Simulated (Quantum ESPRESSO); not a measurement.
# Monolayer T-SnS2, strain -2 %: surface electronic structure

Wanted: the bands by layer, the work function or ionisation potential, and valence spectra of monolayer T-SnS2, strain -2 %. Spin–orbit coupling is left out of the bands unless a step names it.

Main program and level: Quantum ESPRESSO 7.5; DFT, PBEsol, plane waves, ultrasoft GBRV pseudopotentials, scalar-relativistic.

### 1. Set-up

The cell holds 3 atoms: 2 S and 1 Sn. Its edges and angles: a = 3.566 Å, b = 3.566 Å, c = 17.934 Å, α = 90.0°, β = 90.0°, γ = 120.0°. It derives from SnS2. How the cell was made: sheets cut from a layered crystal; 1 sheet; biaxial strain (%): -2. Regions: L1, 1 atom (1 S); L2, 1 atom (1 Sn); L3, 1 atom (1 S). Vacuum lies along c.

### 2. Relaxation

Levels and vacuum steps follow bond lengths, so the atoms are relaxed first. A dispersion term is on.

relax.in reads:

```
&control
  calculation = 'relax'
  prefix = 'pes'
  outdir = './tmp'
  pseudo_dir = './pp'
  tprnfor = .true.
  nstep = 45
  forc_conv_thr = 0.00117
/
&system
  ibrav = 0
  nat = 3
  ntyp = 2
  ecutwfc = 40.0
  ecutrho = 200.0
  occupations = 'smearing'
  nbnd = 21
  smearing = 'fd'
  degauss = 0.00147
  vdw_corr = 'dft-d3'
  dftd3_version = 4
/
&electrons
  conv_thr = 1.8e-08
  mixing_beta = 0.3
  electron_maxstep = 120
  mixing_mode = 'local-TF'
/
&ions
/
ATOMIC_SPECIES
S 32.0600 s_pbesol_v1.4.uspp.F.UPF
Sn 118.7100 sn_pbesol_v1.4.uspp.F.UPF
CELL_PARAMETERS angstrom
 3.566220000 0.000000000 0.000000000
 -1.783110000 3.088437115 0.000000000
 0.000000000 0.000000000 17.934000000
ATOMIC_POSITIONS crystal
S 0.333333333 0.666666667 0.581799933
Sn 0.000000000 0.000000000 0.500000000
S 0.666666667 0.333333333 0.418200067
K_POINTS automatic
6 6 1 0 0 0
```

Command:

```
OMP_NUM_THREADS=1 mpirun -n 4 pw.x -nk 4 -in relax.in > relax.out
```

The program printed:

```text
Program PWSCF v.7.5 starts

     This program is part of the open-source Quantum ESPRESSO suite
     for quantum simulation of materials; please cite
         "P. Giannozzi et al., J. Phys.:Condens. Matter 21 395502 (2009);
         "P. Giannozzi et al., J. Phys.:Condens. Matter 29 465901 (2017);
         "P. Giannozzi et al., J. Chem. Phys. 152 154105 (2020);
          URL
     in publications or presentations arising from this work. More details at

     Parallel version (MPI & OpenMP), running on       4 processor cores
     Number of MPI processes:                 4
     Threads/MPI process:                     1

     MPI processes distributed on     1 nodes
     194439 MiB available memory on the printing compute node when the environment starts

     Current dimensions of program PWSCF are:
     Max number of different atomic species (ntypx) = 10
     Max number of k-points (npk) =  40000
     Max angular momentum in pseudopotentials (lmaxx) =  4
     Message from routine setup:
     using ibrav=0 with symmetry is DISCOURAGED, use correct ibrav instead

     K-points division:     npool     =       4
     Subspace diagonalization in iterative solution of the eigenvalue problem:
     a serial algorithm will be used

     G-vector sticks info
     --------------------
     sticks:   dense  smooth     PW     G-vecs:    dense   smooth      PW
     Sum         637     499    151                63645    45551    7605

     Using Slab Decomposition

     bravais-lattice index     =            0
     lattice parameter (alat)  =       6.7392  a.u.
     unit-cell volume          =    1332.9709 (a.u.)^3
     number of atoms/cell      =            3
     number of atomic types    =            2
     number of electrons       =        26.00
     number of Kohn-Sham states=           21
     kinetic-energy cutoff     =      40.0000  Ry
     charge density cutoff     =     200.0000  Ry
     scf convergence threshold =      1.8E-08
     mixing beta               =       0.3000
     number of iterations used =            8  local-TF  mixing
     energy convergence thresh.=      1.0E-04
     force convergence thresh. =      1.2E-03
     Exchange-correlation= SLA  PW   PSX  PSC
                           (   1   4  10   8   0   0   0)
     nstep                     =           45

     celldm(1)=   6.739179  celldm(2)=   0.000000  celldm(3)=   0.000000
     celldm(4)=   0.000000  celldm(5)=   0.000000  celldm(6)=   0.000000

     crystal axes: (cart. coord. in units of alat)
               a(1) = (   1.000000   0.000000   0.000000 )
               a(2) = (  -0.500000   0.866025   0.000000 )
               a(3) = (   0.000000   0.000000   5.028854 )

     reciprocal axes: (cart. coord. in units 2 pi/alat)
               b(1) = (  1.000000  0.577350 -0.000000 )
               b(2) = (  0.000000  1.154701  0.000000 )
               b(3) = (  0.000000 -0.000000  0.198852 )

     PseudoPot. # 1 for S  read from file:
     ./pp/s_pbesol_v1.4.uspp.F.UPF
     Pseudo is Ultrasoft + core correction, Zval =  6.0
     Generated by new atomic code, or converted to UPF format
     Using radial grid of  907 points,  6 beta functions with:
                l(1) =   0
                l(2) =   0
                l(3) =   1
                l(4) =   1
                l(5) =   2
                l(6) =   2
     Q(r) pseudized with  8 coefficients,  rinner =    1.300   1.300   1.300
                                                       1.300   1.300

     PseudoPot. # 2 for Sn read from file:
     ./pp/sn_pbesol_v1.4.uspp.F.UPF
     Pseudo is Ultrasoft + core correction, Zval = 14.0
     Generated by new atomic code, or converted to UPF format
     Using radial grid of  891 points,  6 beta functions with:
                l(1) =   0
                l(2) =   0
                l(3) =   1
                l(4) =   1
                l(5) =   2
                l(6) =   2
     Q(r) pseudized with  8 coefficients,  rinner =    1.350   1.350   1.350
                                                       1.350   1.350

     atomic species   valence    mass     pseudopotential
     S                 6.00    32.06000     S ( 1.00)
     Sn               14.00   118.71000     Sn( 1.00)

     12 Sym. Ops., with inversion, found

   Cartesian axes

     site n.     atom                  positions (alat units)
         1        S      tau(   1) = (  -0.0000000   0.5773503   2.9257870  )
         2        Sn     tau(   2) = (   0.0000000   0.0000000   2.5144270  )
         3        S      tau(   3) = (   0.5000000   0.2886751   2.1030671  )

     --------------------------------------------
     DFT-D3 Dispersion Correction (3-body terms):
     --------------------------------------------
       Reference C6 values for interpolation:

         atom   Coordination number   C6
         S          0.000           268.01
         S          0.995           261.99
         S          1.990           251.62
         Sn         0.000          1255.14
         Sn         0.951          1084.09
         Sn         1.950          1010.83
         Sn         2.926           818.29
         Sn         3.912           672.20

       Values used:

         atom   Coordination number  R0_AB[au]  C6      C8
         S          3.113            3.128    251.62  12327.26
         Sn         7.539            3.957    672.20  84369.06
         S          3.113            3.128    251.62  12327.26

         Molecular C6 ( Ry / a.u.^6 ) =      3319.24

     number of k points=     7  Fermi-Dirac smearing, width (Ry)=  0.0015
                       cart. coord. in units 2pi/alat
        k(    1) = (   0.0000000   0.0000000   0.0000000), wk =   0.0555556
        k(    2) = (   0.0000000   0.1924501   0.0000000), wk =   0.3333333
        k(    3) = (   0.0000000   0.3849002   0.0000000), wk =   0.3333333
        k(    4) = (   0.0000000  -0.5773503   0.0000000), wk =   0.1666667
        k(    5) = (   0.1666667   0.2886751   0.0000000), wk =   0.3333333
        k(    6) = (   0.1666667   0.4811252   0.0000000), wk =   0.6666667
        k(    7) = (   0.3333333   0.5773503   0.0000000), wk =   0.1111111

     Dense  grid:    63645 G-vectors     FFT dimensions: (  32,  32, 160)

     Smooth grid:    45551 G-vectors     FFT dimensions: (  27,  27, 144)

     Estimated max dynamical RAM per process >      98.58 MB

     Estimated total dynamical RAM >     347.70 MB

     Initial potential from superposition of free atoms

     starting charge      24.9999, renormalised to      26.0000

     negative rho (up, down):  1.664E-04 0.000E+00
[...]
5.5210   6.5815   7.1810   7.1810   7.3424

     the Fermi energy is    -1.2294 ev

!    total energy              =    -207.05864226 Ry
     estimated scf accuracy    <          1.1E-10 Ry
     smearing contrib. (-TS)   =      -0.00000000 Ry
     internal energy E=F+TS    =    -207.05864226 Ry

     The total energy is F=E-TS. E is the sum of the following terms:
     one-electron contribution =    -794.01329812 Ry
     hartree contribution      =     403.83443326 Ry
     xc contribution           =     -59.39561163 Ry
     ewald contribution        =     242.55677482 Ry
     DFT-D3 Dispersion         =      -0.04094059 Ry

     convergence has been achieved in   9 iterations

[...]
Forces acting on atoms (cartesian axes, Ry/au):

     atom    1 type  1   force =    -0.00000000   -0.00000000    0.00075779
     atom    2 type  2   force =     0.00000000    0.00000000    0.00000000
     atom    3 type  1   force =    -0.00000000   -0.00000000   -0.00075779

     Total force =     0.001072     Total SCF correction =     0.000005
     Energy error            =      1.9E-04 Ry
     Gradient error          =      7.6E-04 Ry/Bohr

     number of scf cycles    =   4
     number of bfgs steps    =   3

     energy             old  =    -207.0584511252 Ry
     energy             new  =    -207.0586422640 Ry

     CASE: energy            _new < energy            _old

     new trust radius        =       0.0030209603 bohr
     new conv_thr            =       0.0000000002 Ry

ATOMIC_POSITIONS (crystal)
S                0.3333333330        0.6666666670        0.5835491661
Sn               0.0000000000        0.0000000000        0.5000000000
S                0.6666666670        0.3333333330        0.4164508339

     XML data file
     NEW-OLD atomic charge density approx. for the potential

     negative rho (up, down):  4.434E-05 0.000E+00

     total cpu time spent up to now is       30.3 secs

     per-process dynamical memory:    56.7 Mb

     Self-consistent Calculation

     iteration #  1     ecut=    40.00 Ry     beta= 0.30
     Davidson diagonalization with overlap
     ethr =  1.00E-06,  avg # of iterations =  2.0

     Threshold (ethr) on eigenvalues was too large:
     Diagonalizing with lowered threshold

     Davidson diagonalization with overlap
     ethr =  5.82E-09,  avg # of iterations =  5.3

     negative rho (up, down):  4.395E-05 0.000E+00

     total cpu time spent up to now is       31.6 secs

     total energy              =    -207.05864467 Ry
     estimated scf accuracy    <       0.00000049 Ry

     iteration #  2     ecut=    40.00 Ry     beta= 0.30
     Davidson diagonalization with overlap
     ethr =  1.90E-09,  avg # of iterations =  1.1

     negative rho (up, down):  4.291E-05 0.000E+00

     total cpu time spent up to now is       32.4 secs

     total energy              =    -207.05864454 Ry
     estimated scf accuracy    <       0.00000030 Ry

     iteration #  3     ecut=    40.00 Ry     beta= 0.30
     Davidson diagonalization with overlap
     ethr =  1.16E-09,  avg # of iterations =  2.0

     negative rho (up, down):  4.308E-05 0.000E+00

     total cpu time spent up to now is       33.2 secs

     total energy              =    -207.05864459 Ry
     estimated scf accuracy    <          5.1E-09 Ry

     iteration #  4     ecut=    40.00 Ry     beta= 0.30
     Davidson diagonalization with overlap
     ethr =  1.95E-11,  avg # of iterations =  4.7

     negative rho (up, down):  4.332E-05 0.000E+00

     total cpu time spent up to now is       34.0 secs

     total energy              =    -207.05864459 Ry
     estimated scf accuracy    <          3.1E-09 Ry

     iteration #  5     ecut=    40.00 Ry     beta= 0.30
     Davidson diagonalization with overlap
     ethr =  1.17E-11,  avg # of iterations =  2.0

     negative rho (up, down):  4.338E-05 0.000E+00

     total cpu time spent up to now is       34.8 secs

     total energy              =    -207.05864459 Ry
     estimated scf accuracy    <          1.2E-09 Ry

     iteration #  6     ecut=    40.00 Ry     beta= 0.30
     Davidson diagonalization with overlap
     ethr =  4.66E-12,  avg # of iterations =  2.0

     negative rho (up, down):  4.420E-05 0.000E+00

     total cpu time spent up to now is       35.3 secs

     End of self-consistent calculation

          k = 0.0000 0.0000 0.0000 (  5649 PWs)   bands (ev):

[...]
3.4360   4.0670   4.2370   5.0849   6.3779

          k = 0.0000 0.1925 0.0000 (  5678 PWs)   bands (ev):

[...]
4.0386   4.4682   4.7149   5.5644   5.8435

          k = 0.0000 0.3849 0.0000 (  5702 PWs)   bands (ev):

[...]
4.5148   4.7031   5.6032   6.1550   6.6927

          k = 0.0000-0.5774 0.0000 (  5710 PWs)   bands (ev):

   -23.0491 -22.9183 -22.9064 -22.8282 -22.8242 -13.9479 -13.3307  -9.1142
    -6.8937  -4.4955  -4.4458  -2.8707  -2.4476  -0.6346   2.5237   3.8168
     3.8823   4.4812   7.3523   7.5504   7.8676

          k = 0.1667 0.2887 0.0000 (  5687 PWs)   bands (ev):

   -22.9976 -22.9269 -22.8927 -22.8707 -22.8425 -15.0670 -13.5123  -7.8768
    -5.4325  -5.0757  -3.5906  -3.1038  -2.6472   0.9075   3.4643   3.7472
     4.2273   5.1777   5.4260   5.8305   6.1446

          k = 0.1667 0.4811 0.0000 (  5702 PWs)   bands (ev):

   -23.0212 -22.9284 -22.9022 -22.8509 -22.8252 -14.0540 -13.2211  -8.9380
    -6.5008  -5.3398  -4.6221  -3.2103  -2.6891   0.3050   3.4278   3.8762
     4.5623   4.8046   6.7266   7.2830   7.5608

          k = 0.3333 0.5774 0.0000 (  5691 PWs)   bands (ev):

   -22.9775 -22.9775 -22.8714 -22.8714 -22.8305 -13.3647 -13.3647  -9.3037
    -6.0194  -6.0194  -5.6385  -3.0258  -3.0258   0.4656   3.7347   3.7347
     5.5151   6.5879   7.1855   7.1855   7.3447

     the Fermi energy is    -1.2296 ev

!    total energy              =    -207.05864459 Ry
     estimated scf accuracy    <          7.4E-11 Ry
     smearing contrib. (-TS)   =      -0.00000000 Ry
     internal energy E=F+TS    =    -207.05864459 Ry

     The total energy is F=E-TS. E is the sum of the following terms:
     one-electron contribution =    -793.69609878 Ry
     hartree contribution      =     403.67679409 Ry
     xc contribution           =     -59.39373314 Ry
     ewald contribution        =     242.39532397 Ry
     DFT-D3 Dispersion         =      -0.04093073 Ry

     convergence has been achieved in   6 iterations

     negative rho (up, down):  4.420E-05 0.000E+00

     Forces acting on atoms (cartesian axes, Ry/au):

     atom    1 type  1   force =     0.00000000    0.00000000    0.00000854
     atom    2 type  2   force =    -0.00000000    0.00000000    0.00000000
     atom    3 type  1   force =    -0.00000000    0.00000000   -0.00000854

     Total force =     0.000012     Total SCF correction =     0.000010
     SCF correction compared to forces is large: reduce conv_thr to get better values
     Energy error            =      2.3E-06 Ry
     Gradient error          =      8.5E-06 Ry/Bohr

     bfgs converged in   5 scf cycles and   4 bfgs steps
     (criteria: energy <  1.0E-04 Ry, force <  1.2E-03 Ry/Bohr)

     End of BFGS Geometry Optimization

     Final energy             =    -207.0586445917 Ry

     File ./tmp/pes.bfgs deleted, as requested
Begin final coordinates

ATOMIC_POSITIONS (crystal)
S                0.3333333330        0.6666666670        0.5835491661
Sn               0.0000000000        0.0000000000        0.5000000000
S                0.6666666670        0.3333333330        0.4164508339
End final coordinates

     XML data file, charge density, pseudopotentials, collected wavefunctions

     Called by init_run:

     Called by electrons:

     Called by c_bands:

     Called by *egterg:

     Called by h_psi:
                                        0.00s GPU  (     390 calls)

     General routines

     Parallel routines

=------------------------------------------------------------------------------=
   JOB DONE.
=------------------------------------------------------------------------------=
```

Elapsed: 36 s, on 4 MPI ranks of Arm Neoverse V2, shared host; 2.4 min of CPU time.

Step by step:

```tsv
step	energy less that of the first step (eV)	largest force (eV/Å)
1	0.0000	0.3857
2	-0.0053	0.2866
3	-0.0094	0.1791
4	-0.0120	0.0195
5	-0.0120	0.0002
```

The atoms that moved most (Å):

```tsv
atom	dx	dy	dz	length
S3	0.000	0.000	-0.031	0.031
S1	0.000	0.000	0.031	0.031
```

Final coordinates:

```
CELL_PARAMETERS angstrom
3.56622 0.00000 0.00000
-1.78311 3.08844 0.00000
0.00000 0.00000 17.93400
ATOMIC_POSITIONS crystal
S 0.33333 0.66667 0.58355
Sn 0.00000 0.00000 0.50000
S 0.66667 0.33333 0.41645
```

A gap read on the k-mesh alone can miss the band edges.

Numbers from this step:

| Quantity | Value |
| --- | --- |
| free energy | -2817.1764 eV |
| Fermi energy | -1.230 eV |
| gap on the k-mesh | 1.479 eV |

The relaxation ends 4.0 meV an atom lower, with a largest force of 2.2e-4 eV/Å.

(Continued in part 2 of 4.)

[Logs are printed without paths, hosts, clocks, repeated set-up lines and the standing remarks that a program may print on its own settings, such as how far it seeks lower states.]

[Hosts, paths, dates, database ids (printed as entryN), source tags and the programs' standing remarks are cut or masked in the printed files.]

[Maps of the electrostatic potential energy from the unnamed code leave out the sawtooth potential of an applied field or a dipole correction, so their vacuum need not be flat; work functions include it.]
